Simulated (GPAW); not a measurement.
## SiC (Moissanite 3C): what the settings do to the optical spectrum

How far do the settings move the optical read-outs of SiC (Moissanite 3C)?

Program: GPAW 26.7.0. Level of theory: DFT, PBE, plane-wave PAW (GPAW data sets), scalar-relativistic, RPA, optical limit. Results are calculated unless marked as measured.

Report form: the programs' logs are mostly left out.

## 1. The structure

It takes space group F-43m (No. 216, cubic). Conventional cell: a = 4.358 Å, b = 4.358 Å, c = 4.358 Å, α = 90.00°, β = 90.00°, γ = 90.00°. Nearest to Si lie 4 C at 1.89 Å. Nearest to C lie 4 Si at 1.89 Å. Farther neighbours are not listed.

## 2. Ground state

The self-consistent density comes first; it also tells whether there is a gap, which decides the occupations and the need for a Drude term.

This step: DFT, PBE, plane-wave PAW (GPAW data sets), scalar-relativistic, ground state (GPAW 26.7.0).

File gs.py:

```python
from ase import Atoms
from ase.dft.bandgap import bandgap
from gpaw import GPAW, PW, FermiDirac

atoms = Atoms(['Si', 'C'],
              cell=[[0.000000000000, 2.179000000000, 2.179000000000],
                    [2.179000000000, 0.000000000000, 2.179000000000],
                    [2.179000000000, 2.179000000000, 0.000000000000]],
              scaled_positions=[[0.000000000000, 0.000000000000, 0.000000000000],
                                [0.750000000000, 0.750000000000, 0.750000000000]],
              pbc=[True, True, True])
atoms.calc = GPAW(mode=PW(550), xc='PBE', kpts={'size': (9, 9, 9), 'gamma': True},
                  occupations=FermiDirac(0.05), maxiter=150, txt='gs.txt')
print('energy (eV)', atoms.get_potential_energy())
print('Fermi level (eV)', atoms.calc.get_fermi_level())
print('valence electrons', atoms.calc.get_number_of_electrons())
print('gap (eV)', bandgap(atoms.calc, output=None)[0])
print('direct gap (eV)', bandgap(atoms.calc, direct=True, output=None)[0])
atoms.calc.write('gs.gpw')
```

Launch:

```
OMP_NUM_THREADS=1 python gs.py
```

It took 5.6 s on 1 thread of Arm Neoverse V1, shared host; peak memory 0.14 GiB.

Read-outs, printed or worked out from the files:

```
energy                 : -14.97 eV
Fermi energy           : 8.993 eV
gap on the k-mesh      : 1.496 eV
direct gap on the mesh : 4.622 eV
electrons              : 8
```

There is a gap, 1.50 eV on this mesh (points off the mesh can give less), so no carriers' term is needed.

## 3. Bands for the response

At the fixed density, many empty bands are solved on the mesh of the response, since the spectrum sums over them.

This step: DFT, PBE, plane-wave PAW (GPAW data sets), scalar-relativistic, bands at fixed density (GPAW 26.7.0).

File nscf.py:

```python
from ase.dft.bandgap import bandgap
from gpaw import GPAW, FermiDirac

calc = GPAW('gs.gpw').fixed_density(kpts={'size': (16, 16, 16), 'gamma': True}, nbands=25, convergence={'bands': 19},
                                    occupations=FermiDirac(0.001), txt='nscf.txt')
print('gap (eV)', bandgap(calc, output=None)[0])
print('direct gap (eV)', bandgap(calc, direct=True, output=None)[0])
print('top band over the Fermi level (eV)', min(calc.get_eigenvalues(kpt=k)[18] for k in range(len(calc.get_ibz_k_points()))) - calc.get_fermi_level())
calc.write('full.gpw', mode='all')
```

Launch:

```
OMP_NUM_THREADS=1 python nscf.py
```

The job ended after 37 s (1 thread; peak memory 0.2 GiB).

Read-outs, printed or worked out from the files:

```
gap on the k-mesh      : 1.350 eV
direct gap on the mesh : 4.543 eV
```

## 4. Dielectric function, RPA

Local fields let the induced charge screen the field inside the cell, which as a rule lowers ε, most along directions where the density is uneven.

This step: DFT, PBE, plane-wave PAW (GPAW data sets), scalar-relativistic, RPA, optical limit (GPAW 26.7.0).

File df.py:

```python
from gpaw.response.df import DielectricFunction

df = DielectricFunction('full.gpw', frequencies={'type': 'nonlinear', 'domega0': 0.03, 'omega2': 8},
                        ecut=70,
                        eta=0.12,
                        nbands=19,
                        txt='df.txt')
for direction in ['x']:
    df.get_dielectric_function(xc='RPA', direction=direction, filename=f'df_{direction}.csv')
```

Launch:

```
OMP_NUM_THREADS=1 python df.py
```

Wall time 5.7 s (1 thread); peak memory 0.23 GiB.

Numbers from this step:

```
electronic dielectric constant ε∞, mean over x, y and z (by symmetry where fewer were run) : 6.630
main peak of Im epsilon, first axis                                                        : 6.913 eV
```

The Im ε, E ∥ x has structure finer than the step of the table below, so its rows give means over 0.5 eV, whole bins alone (the curve runs from 0 to 14.0 eV). Peaks (eV: height): 6.93: 21.0, 8.27: 13.7.

Values under the direct gap are tails of Lorentzian lines. Im ε, E ∥ x against photon energy; means over each step:

| photon energy (eV) | Im ε, E ∥ x |
| --- | --- |
| 0.5 | 0.0126 |
| 1.0 | 0.0260 |
| 1.5 | 0.0414 |
| 2.0 | 0.0603 |
| 2.5 | 0.0853 |
| 3.0 | 0.121 |
| 3.5 | 0.180 |
| 4.0 | 0.308 |
| 4.5 | 1.04 |
| 5.0 | 2.75 |
| 5.5 | 5.41 |
| 6.0 | 8.63 |
| 6.5 | 15.3 |
| 7.0 | 18.3 |
| 7.5 | 9.96 |
| 8.0 | 10.9 |
| 8.5 | 11.1 |
| 9.0 | 9.06 |
| 9.5 | 7.79 |
| 10.0 | 6.31 |
| 10.5 | 4.71 |
| 11.0 | 3.25 |
| 11.5 | 3.50 |
| 12.0 | 3.29 |
| 12.5 | 2.30 |
| 13.0 | 2.02 |
| 13.5 | 1.88 |

## 5. Scissors of 0.25 eV

The gap is opened by hand; the transitions move up and the static response falls.

df.py: that of step 4 with these lines changed.

```diff
@@ -6,2 +6,3 @@
                         nbands=19,
+                        eshift=0.25,
                         txt='df.txt')
```

Launch:

```
OMP_NUM_THREADS=1 python df.py
```

Elapsed: 5.7 s, on 1 thread; peak memory 0.23 GiB.

Read-outs, printed or worked out from the files:

* electronic dielectric constant ε∞, mean over x, y and z (by symmetry where fewer were run): 6.456
* main peak of Im epsilon, first axis: 7.156 eV

The Im ε has structure finer than the step of the table below, so its rows give means over 0.5 eV, whole bins alone (the curve runs from 0 to 14.0 eV). Peaks (eV: height): base run 6.93: 21.0, 8.27: 13.7; scissors of 0.25 eV 7.15: 20.8, 8.52: 13.7.

The runs together. Table of Im ε by photon energy; means over each step:

| photon energy (eV) | base run | scissors of 0.25 eV |
| --- | --- | --- |
| 0.5 | 0.0126 | 0.0113 |
| 1.0 | 0.0260 | 0.0233 |
| 1.5 | 0.0414 | 0.0369 |
| 2.0 | 0.0603 | 0.0533 |
| 2.5 | 0.0853 | 0.0744 |
| 3.0 | 0.121 | 0.104 |
| 3.5 | 0.180 | 0.149 |
| 4.0 | 0.308 | 0.231 |
| 4.5 | 1.04 | 0.498 |
| 5.0 | 2.75 | 1.84 |
| 5.5 | 5.41 | 4.10 |
| 6.0 | 8.63 | 6.86 |
| 6.5 | 15.3 | 11.1 |
| 7.0 | 18.3 | 19.2 |
| 7.5 | 9.96 | 13.2 |
| 8.0 | 10.9 | 10.1 |
| 8.5 | 11.1 | 12.0 |
| 9.0 | 9.06 | 9.46 |
| 9.5 | 7.79 | 8.38 |
| 10.0 | 6.31 | 6.95 |
| 10.5 | 4.71 | 5.86 |
| 11.0 | 3.25 | 3.80 |
| 11.5 | 3.50 | 3.12 |
| 12.0 | 3.29 | 3.73 |
| 12.5 | 2.30 | 2.58 |
| 13.0 | 2.02 | 2.21 |
| 13.5 | 1.88 | 1.91 |

ε∞ goes from 6.63 to 6.46 and the main peak goes from 6.91 to 7.16 eV, at about the same cost with the bands' step included (this step alone took 5.7 s, against 5.7 s).

## 6. Scissors of 0.5 eV

df.py: that of step 5 with these lines changed.

```diff
@@ -6,3 +6,3 @@
                         nbands=19,
-                        eshift=0.25,
+                        eshift=0.5,
                         txt='df.txt')
```

Launch:

```
OMP_NUM_THREADS=1 python df.py
```

The job ended after 5.7 s (1 thread; peak memory 0.23 GiB).

This step gave:

```
electronic dielectric constant ε∞, mean over x, y and z (by symmetry where fewer were run) : 6.293
main peak of Im epsilon, first axis                                                        : 7.415 eV
```

The Im ε has structure finer than the step of the table below, so its rows give means over 0.5 eV, whole bins alone (the curve runs from 0 to 14.0 eV). Peaks (eV: height): base run 6.93: 21.0, 8.27: 13.7; scissors of 0.5 eV 7.44: 20.9, 8.77: 13.7.

The runs together. Im ε against photon energy; means over each step:

| photon energy (eV) | base run | scissors of 0.5 eV |
| --- | --- | --- |
| 0.5 | 0.0126 | 0.0102 |
| 1.0 | 0.0260 | 0.0209 |
| 1.5 | 0.0414 | 0.0330 |
| 2.0 | 0.0603 | 0.0473 |
| 2.5 | 0.0853 | 0.0654 |
| 3.0 | 0.121 | 0.0897 |
| 3.5 | 0.180 | 0.125 |
| 4.0 | 0.308 | 0.184 |
| 4.5 | 1.04 | 0.312 |
| 5.0 | 2.75 | 1.04 |
| 5.5 | 5.41 | 2.76 |
| 6.0 | 8.63 | 5.42 |
| 6.5 | 15.3 | 8.65 |
| 7.0 | 18.3 | 15.3 |
| 7.5 | 9.96 | 18.3 |
| 8.0 | 10.9 | 9.98 |
| 8.5 | 11.1 | 10.9 |
| 9.0 | 9.06 | 11.1 |
| 9.5 | 7.79 | 9.08 |
| 10.0 | 6.31 | 7.80 |
| 10.5 | 4.71 | 6.34 |
| 11.0 | 3.25 | 4.72 |
| 11.5 | 3.50 | 3.27 |
| 12.0 | 3.29 | 3.51 |
| 12.5 | 2.30 | 3.31 |
| 13.0 | 2.02 | 2.31 |
| 13.5 | 1.88 | 2.03 |

ε∞ goes from 6.63 to 6.29 and the main peak goes from 6.91 to 7.41 eV, at about the same cost with the bands' step included (this step alone took 5.7 s, against 5.7 s).

## 7. Scissors of 0.75 eV

A scissors shift moves all empty bands up rigidly, as a cheap stand-in for the quasiparticle correction.

df.py: that of step 6 with these lines changed.

```diff
@@ -6,3 +6,3 @@
                         nbands=19,
-                        eshift=0.5,
+                        eshift=0.75,
                         txt='df.txt')
```

Launch:

```
OMP_NUM_THREADS=1 python df.py
```

It took 5.7 s on 1 thread; peak memory 0.23 GiB.

This step gave:

| Quantity | Value |
| --- | --- |
| electronic dielectric constant ε∞, mean over x, y and z (by symmetry where fewer were run) | 6.140 |
| main peak of Im epsilon, first axis | 7.658 eV |

The Im ε has structure finer than the step of the table below, so its rows give means over 0.5 eV, whole bins alone (the curve runs from 0 to 14.0 eV). Peaks (eV: height): base run 6.93: 21.0, 8.27: 13.7; scissors of 0.75 eV 7.67: 21.0, 9.02: 13.7.

The runs together. Im ε against photon energy; means over each step:

| photon energy (eV) | base run | scissors of 0.75 eV |
| --- | --- | --- |
| 0.5 | 0.0126 | 0.00920 |
| 1.0 | 0.0260 | 0.0189 |
| 1.5 | 0.0414 | 0.0297 |
| 2.0 | 0.0603 | 0.0423 |
| 2.5 | 0.0853 | 0.0580 |
| 3.0 | 0.121 | 0.0784 |
| 3.5 | 0.180 | 0.107 |
| 4.0 | 0.308 | 0.152 |
| 4.5 | 1.04 | 0.233 |
| 5.0 | 2.75 | 0.503 |
| 5.5 | 5.41 | 1.85 |
| 6.0 | 8.63 | 4.11 |
| 6.5 | 15.3 | 6.87 |
| 7.0 | 18.3 | 11.1 |
| 7.5 | 9.96 | 19.2 |
| 8.0 | 10.9 | 13.2 |
| 8.5 | 11.1 | 10.1 |
| 9.0 | 9.06 | 12.0 |
| 9.5 | 7.79 | 9.48 |
| 10.0 | 6.31 | 8.40 |
| 10.5 | 4.71 | 6.97 |
| 11.0 | 3.25 | 5.88 |
| 11.5 | 3.50 | 3.80 |
| 12.0 | 3.29 | 3.13 |
| 12.5 | 2.30 | 3.75 |
| 13.0 | 2.02 | 2.59 |
| 13.5 | 1.88 | 2.22 |

ε∞ goes from 6.63 to 6.14 and the main peak goes from 6.91 to 7.66 eV, at about the same cost with the bands' step included (this step alone took 5.7 s, against 5.7 s).

## 8. Scissors of 1 eV

df.py: that of step 7 with these lines changed.

```diff
@@ -6,3 +6,3 @@
                         nbands=19,
-                        eshift=0.75,
+                        eshift=1,
                         txt='df.txt')
```

Launch:

```
OMP_NUM_THREADS=1 python df.py
```

Elapsed: 5.8 s, on 1 thread; peak memory 0.23 GiB.

Read-outs, printed or worked out from the files:

| Quantity | Value |
| --- | --- |
| electronic dielectric constant ε∞, mean over x, y and z (by symmetry where fewer were run) | 5.997 |
| main peak of Im epsilon, first axis | 7.902 eV |

The Im ε has structure finer than the step of the table below, so its rows give means over 0.5 eV, whole bins alone (the curve runs from 0 to 14.0 eV). Peaks (eV: height): base run 6.93: 21.0, 8.27: 13.7; scissors of 1 eV 7.91: 20.9, 9.28: 13.7.

The runs together. The Im ε by photon energy; means over each step:

| photon energy (eV) | base run | scissors of 1 eV |
| --- | --- | --- |
| 0.5 | 0.0126 | 0.00836 |
| 1.0 | 0.0260 | 0.0171 |
| 1.5 | 0.0414 | 0.0268 |
| 2.0 | 0.0603 | 0.0380 |
| 2.5 | 0.0853 | 0.0517 |
| 3.0 | 0.121 | 0.0692 |
| 3.5 | 0.180 | 0.0930 |
| 4.0 | 0.308 | 0.128 |
| 4.5 | 1.04 | 0.187 |
| 5.0 | 2.75 | 0.315 |
| 5.5 | 5.41 | 1.04 |
| 6.0 | 8.63 | 2.76 |
| 6.5 | 15.3 | 5.43 |
| 7.0 | 18.3 | 8.66 |
| 7.5 | 9.96 | 15.4 |
| 8.0 | 10.9 | 18.3 |
| 8.5 | 11.1 | 10.0 |
| 9.0 | 9.06 | 10.9 |
| 9.5 | 7.79 | 11.1 |
| 10.0 | 6.31 | 9.10 |
| 10.5 | 4.71 | 7.81 |
| 11.0 | 3.25 | 6.35 |
| 11.5 | 3.50 | 4.74 |
| 12.0 | 3.29 | 3.27 |
| 12.5 | 2.30 | 3.52 |
| 13.0 | 2.02 | 3.31 |
| 13.5 | 1.88 | 2.32 |

ε∞ goes from 6.63 to 6.00 and the main peak goes from 6.91 to 7.90 eV, at about the same cost with the bands' step included (this step alone took 5.8 s, against 5.7 s).

## 9. Scissors of 1.5 eV

df.py: that of step 8 with these lines changed.

```diff
@@ -6,3 +6,3 @@
                         nbands=19,
-                        eshift=1,
+                        eshift=1.5,
                         txt='df.txt')
```

Launch:

```
OMP_NUM_THREADS=1 python df.py
```

Elapsed: 5.7 s, on 1 thread; peak memory 0.23 GiB.

Read-outs, printed or worked out from the files:

| Item | Value |
| --- | --- |
| electronic dielectric constant ε∞, mean over x, y and z (by symmetry where fewer were run) | 5.734 |
| main peak of Im epsilon, first axis | 8.420 eV |

The Im ε has structure finer than the step of the table below, so its rows give means over 0.5 eV, whole bins alone (the curve runs from 0 to 14.0 eV). Peaks (eV: height): base run 6.93: 21.0, 8.27: 13.7; scissors of 1.5 eV 8.39: 20.8, 9.75: 13.7.

The runs together. Im ε against photon energy; means over each step:

| photon energy (eV) | base run | scissors of 1.5 eV |
| --- | --- | --- |
| 0.5 | 0.0126 | 0.00697 |
| 1.0 | 0.0260 | 0.0142 |
| 1.5 | 0.0414 | 0.0222 |
| 2.0 | 0.0603 | 0.0312 |
| 2.5 | 0.0853 | 0.0418 |
| 3.0 | 0.121 | 0.0550 |
| 3.5 | 0.180 | 0.0721 |
| 4.0 | 0.308 | 0.0956 |
| 4.5 | 1.04 | 0.131 |
| 5.0 | 2.75 | 0.189 |
| 5.5 | 5.41 | 0.317 |
| 6.0 | 8.63 | 1.05 |
| 6.5 | 15.3 | 2.76 |
| 7.0 | 18.3 | 5.44 |
| 7.5 | 9.96 | 8.66 |
| 8.0 | 10.9 | 15.4 |
| 8.5 | 11.1 | 18.3 |
| 9.0 | 9.06 | 10.0 |
| 9.5 | 7.79 | 11.0 |
| 10.0 | 6.31 | 11.1 |
| 10.5 | 4.71 | 9.11 |
| 11.0 | 3.25 | 7.84 |
| 11.5 | 3.50 | 6.36 |
| 12.0 | 3.29 | 4.75 |
| 12.5 | 2.30 | 3.28 |
| 13.0 | 2.02 | 3.53 |
| 13.5 | 1.88 | 3.32 |

ε∞ goes from 6.63 to 5.73 and the main peak goes from 6.91 to 8.42 eV, at about the same cost with the bands' step included (this step alone took 5.7 s, against 5.7 s).

## 10. Runs side by side

Times include the step that made the bands; memory is that of the last step alone.

Times are for 1 thread of Arm Neoverse V1, shared host. The series side by side:

| no. | run | electronic dielectric constant ε∞, mean over x, y and z (by symmetry where fewer were run) | main peak of Im epsilon, first axis (eV) | time | memory (GiB) |
| --- | --- | --- | --- | --- | --- |
| 1 | dielectric function, RPA | 6.630 | 6.913 | 43 s | 0.23 |
| 2 | scissors of 0.25 eV | 6.456 | 7.156 | 43 s | 0.23 |
| 3 | scissors of 0.5 eV | 6.293 | 7.415 | 43 s | 0.23 |
| 4 | scissors of 0.75 eV | 6.140 | 7.658 | 43 s | 0.23 |
| 5 | scissors of 1 eV | 5.997 | 7.902 | 43 s | 0.23 |
| 6 | scissors of 1.5 eV | 5.734 | 8.420 | 43 s | 0.23 |

## 11. Summary of results

```json
{"electronic dielectric constant ε∞, mean over x, y and z (by symmetry where fewer were run) (RPA)": "6.63", "main peak of Im epsilon, first axis": "6.91 eV"}
```

What this shows: ε∞ moves most in “scissors of 1.5 eV” (-14 %), “scissors of 1 eV” (-10 %) and “scissors of 0.75 eV” (-7 %). On the mesh the gap is 1.35 eV and the least direct gap 4.54 eV, so on this mesh the band edges lie at different points. Across the runs of step 10 the electronic dielectric constant ε∞, mean over x, y and z (by symmetry where fewer were run) runs from 5.73 (scissors of 1.5 eV) to 6.63 (dielectric function, RPA). Excitons and phonon-assisted transitions are missing; PBE gaps are as a rule too small, which pulls the onset down and ε∞ up. The sum runs over mesh points, so small or evenly spaced maxima can still be ripples of the mesh.

[Machine, clock and banner lines and Python warnings are left out of the logs.]

[Logs are printed without paths, hosts, clocks, repeated set-up lines and the standing remarks that a program may print on its own settings, such as how far it seeks lower states.]

[Hosts, paths, dates, database ids (printed as entryN), source tags and the programs' standing remarks are cut or masked in the printed files.]
